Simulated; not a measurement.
# BiTeI (P3m1): the LDA gap against the wavefunction cutoff

Wanted: the cheapest wavefunction cutoff that holds the LDA gap of BiTeI (P3m1).

Program: an electronic-structure code. Level of theory: DFT, LDA, plane waves, PAW; PAW set soft_1. Results are calculated unless marked as measured.

Report form: the programs' logs are mostly left out.

## 1. The starting structure

It takes space group P3m1 (No. 156, trigonal). Conventional cell: a = 4.339 Å, b = 4.339 Å, c = 6.854 Å, α = 90.00°, β = 90.00°, γ = 120.00°. Nearest to Bi lie 3 Te at 3.02 Å and 3 I at 3.25 Å. Te has 3 Bi at 3.02 Å nearest. I has 3 Bi at 3.25 Å nearest. Farther neighbours and most contacts between anions are not listed.

Structure file:

```cif
data_structure
_symmetry_space_group_name_H-M 'P3m1'
_symmetry_Int_Tables_number 156
_cell_length_a 4.3391
_cell_length_b 4.3391
_cell_length_c 6.8540
_cell_angle_alpha 90.000
_cell_angle_beta 90.000
_cell_angle_gamma 120.000
_cell_volume 111.76
loop_
_atom_site_label
_atom_site_type_symbol
_atom_site_symmetry_multiplicity
_atom_site_Wyckoff_symbol
_atom_site_fract_x
_atom_site_fract_y
_atom_site_fract_z
_atom_site_occupancy
Bi1 Bi 1 a 0.00000 0.00000 0.92104 1
Te1 Te 1 c 0.66667 0.33333 0.67494 1
I1 I 1 b 0.33333 0.66667 0.22332 1
```

Geometry: measured lattice cell, ions relaxed with LDA; the structure entry is the Materials Project's. The runs that relaxed it are not among those shown. Spin-orbit coupling is left out unless a step names it.

## 2. Wavefunction cutoff: 190 eV

Input file input.yaml:

```yaml
crystal:
  lattice:
    - [4.3391, 0.0, 0.0]
    - [-2.16955, 3.757771, 0.0]
    - [0.0, 0.0, 6.854]
  atoms:
    - { symbol: Bi, position: [0.0, 0.0, 0.921036962] }
    - { symbol: Te, position: [0.6666666667, 0.3333333333, 0.6749445751] }
    - { symbol: I, position: [0.3333333333, 0.6666666667, 0.2233184529] }
kpoints:
  mp_grid: { grid: [6, 6, 4] }
  band_path:
    path:
      - [0.0, 0.0, 0.0]
      - [0.49999999, 1.0e-08, 0.0]
      - [0.33333333, 0.33333335, 0.0]
      - [0.0, 0.0, 0.5]
      - [0.49999999, 1.0e-08, 0.5]
      - [0.33333333, 0.33333335, 0.5]
      - [0.033333333, 0.033333335, 0.5]
    npoints: 1
hamiltonian:
  xc: lda
  pseudopotentials: { kind: paw, paw: { folder: soft_1 }, xc_functional: pbe }
scf:
  occupations: { method: fermi_dirac, width: 0.02 }
  n_extra_bands: 5
  max_iter: 80
output:
  eigenvalues: true
  write_density: true
  write_potential: true
  elf: true
  volumetric_format: npy
basis:
  ecutwfc: 190.0
```

Run with:

```sh
$ dft run input.yaml --threads 3 --pin off --max-ram 92160MiB --backend cuda --events-out ev --progress --plain --runs-dir out --devices 1 --max-vram 13GiB
```

Wall time 5.6 s (1 × NVIDIA H100 80GB HBM3 (shared by 6 runs) with 3 threads of AMD EPYC 7R13 (Zen 3), shared host); peak memory 0.91 GiB; 3.4 s of CPU time.

This step gave:

```yaml
gap: 1.185 eV
valence_top_at: k = (0.033, 0.033, 0.500)
conduction_bottom_at: A
least_direct_gap: 1.210 eV
```

The gap is indirect, with the least direct gap 0.03 eV higher.

## 3. Wavefunction cutoff: 290 eV

input.yaml: that of step 2 with these lines changed.

```diff
@@ -25,3 +25,3 @@
 scf:
-  occupations: { method: fermi_dirac, width: 0.02 }
+  occupations: { method: fixed }
   n_extra_bands: 5
@@ -35,2 +35,2 @@
 basis:
-  ecutwfc: 190.0
+  ecutwfc: 290.0
```

Run time: 5.3 s. Hardware: 1 × NVIDIA H100 80GB HBM3 (shared by 6 runs) with 3 threads; peak memory 0.91 GiB; 3.7 s of CPU time.

Numbers from this step:

```yaml
gap: 1.075 eV
valence_top_at: k = (0.033, 0.033, 0.500)
conduction_bottom_at: A
least_direct_gap: 1.119 eV
```

The gap is 1.075 eV, −0.110 eV from the run before at this level.

## 4. Wavefunction cutoff: 420 eV (the default)

input.yaml, the sections that differ from step 3:

```yaml
kpoints:
  mp_grid: { grid: [6, 6, 4] }
  band_path:
    path:
      - [[0.0, 0.0, 0.0], [0.49999999, 1.0e-08, 0.0], [0.33333333, 0.33333335, 0.0], [0.0, 0.0, 0.0], [0.0, 0.0, 0.5], [0.49999999, 1.0e-08, 0.5], [0.33333333, 0.33333335, 0.5], [0.0, 0.0, 0.5]]
      - [[0.49999999, 1.0e-08, 0.5], [0.49999999, 1.0e-08, 0.0]]
      - [[0.33333333, 0.33333335, 0.5], [0.33333333, 0.33333335, 0.0]]
    npoints: 10
scf:
  occupations: { method: fermi_dirac, width: 0.02 }
  n_extra_bands: 5
# crystal, hamiltonian, output: as in step 3
# basis: removed
```

It took 13 s on 1 × NVIDIA H100 80GB HBM3 (shared by 6 runs) with 3 threads; peak memory 0.94 GiB.

Numbers from this step:

```
gap                  : 1.072 eV
valence top at       : k = (0.033, 0.033, 0.500)
conduction bottom at : A
least direct gap     : 1.114 eV
```

The gap is 1.072 eV, −0.002 eV from the run before at this level.

## 5. Wavefunction cutoff: 630 eV

input.yaml, the sections that differ from step 4:

```yaml
kpoints:
  mp_grid: { grid: [6, 6, 4] }
  band_path:
    path:
      - [0.0, 0.0, 0.0]
      - [0.49999999, 1.0e-08, 0.0]
      - [0.33333333, 0.33333335, 0.0]
      - [0.0, 0.0, 0.5]
      - [0.49999999, 1.0e-08, 0.5]
      - [0.33333333, 0.33333335, 0.5]
      - [0.033333333, 0.033333335, 0.5]
    npoints: 1
scf:
  occupations: { method: fixed }
  n_extra_bands: 5
  max_iter: 80
output:
  eigenvalues: true
basis:
  ecutwfc: 630.0
# crystal, hamiltonian: as in step 4
```

Run time: 8.8 s. Hardware: 1 × NVIDIA H100 80GB HBM3 (shared by 6 runs) with 3 threads; peak memory 0.92 GiB; 4.6 s of CPU time.

This step gave:

| Quantity | Value |
| --- | --- |
| gap | 1.072 eV |
| valence top at | k = (0.033, 0.033, 0.500) |
| conduction bottom at | A |
| least direct gap | 1.114 eV |

The gap is 1.072 eV, as in the run before at this level.

## 6. The series

Differences are against the last row; a negative gap means that bands overlap, and a run with a band path holds that path's time. Times are wall times on 1 × NVIDIA H100 80GB HBM3 (shared by 6 runs) with 3 threads of AMD EPYC 7R13 (Zen 3), shared host, good to a factor of about two.

| wavefunction cutoff | gap (eV) | direct gap (eV) | gap error (eV) | energy error (meV/atom) | irreducible k | time |
| --- | --- | --- | --- | --- | --- | --- |
| 190 eV | 1.185 | 1.210 | +0.113 | +7368.6 | 24 | 5.6 s |
| 290 eV | 1.075 | 1.119 | +0.002 | +70.5 | 24 | 5.3 s |
| 420 eV | 1.072 | 1.114 | +0.000 | +1.3 | 24 | 13 s |
| 630 eV | 1.072 | 1.114 | +0.000 | +0.0 | 24 | 8.8 s |

## 7. Outcome

| Property | Result |
| --- | --- |
| 190 eV | 1.185 eV |
| 290 eV | 1.075 eV |
| 420 eV | 1.072 eV |
| 630 eV | 1.072 eV |

**Reading.** The gap holds to 0.02 eV from 290 eV on. At 190 eV the gap is off by +0.113 eV and the energy by +7369 meV/atom.

[Paths, hosts, dates, memory and timing lines, banners, echoed tables and standing remarks are left out of the program output.]

[Logs are printed without paths, hosts, clocks, repeated set-up lines and the standing remarks that a program may print on its own settings, such as how far it seeks lower states.]

[Runs of the session that timed out or met a known fault of the program may be left out.]

[Cells called generated may have been cut or substituted from an entry of the Crystallography Open Database or the Materials Project.]

[Hosts, paths, dates, database ids (printed as entryN), source tags and the programs' standing remarks are cut or masked in the printed files.]
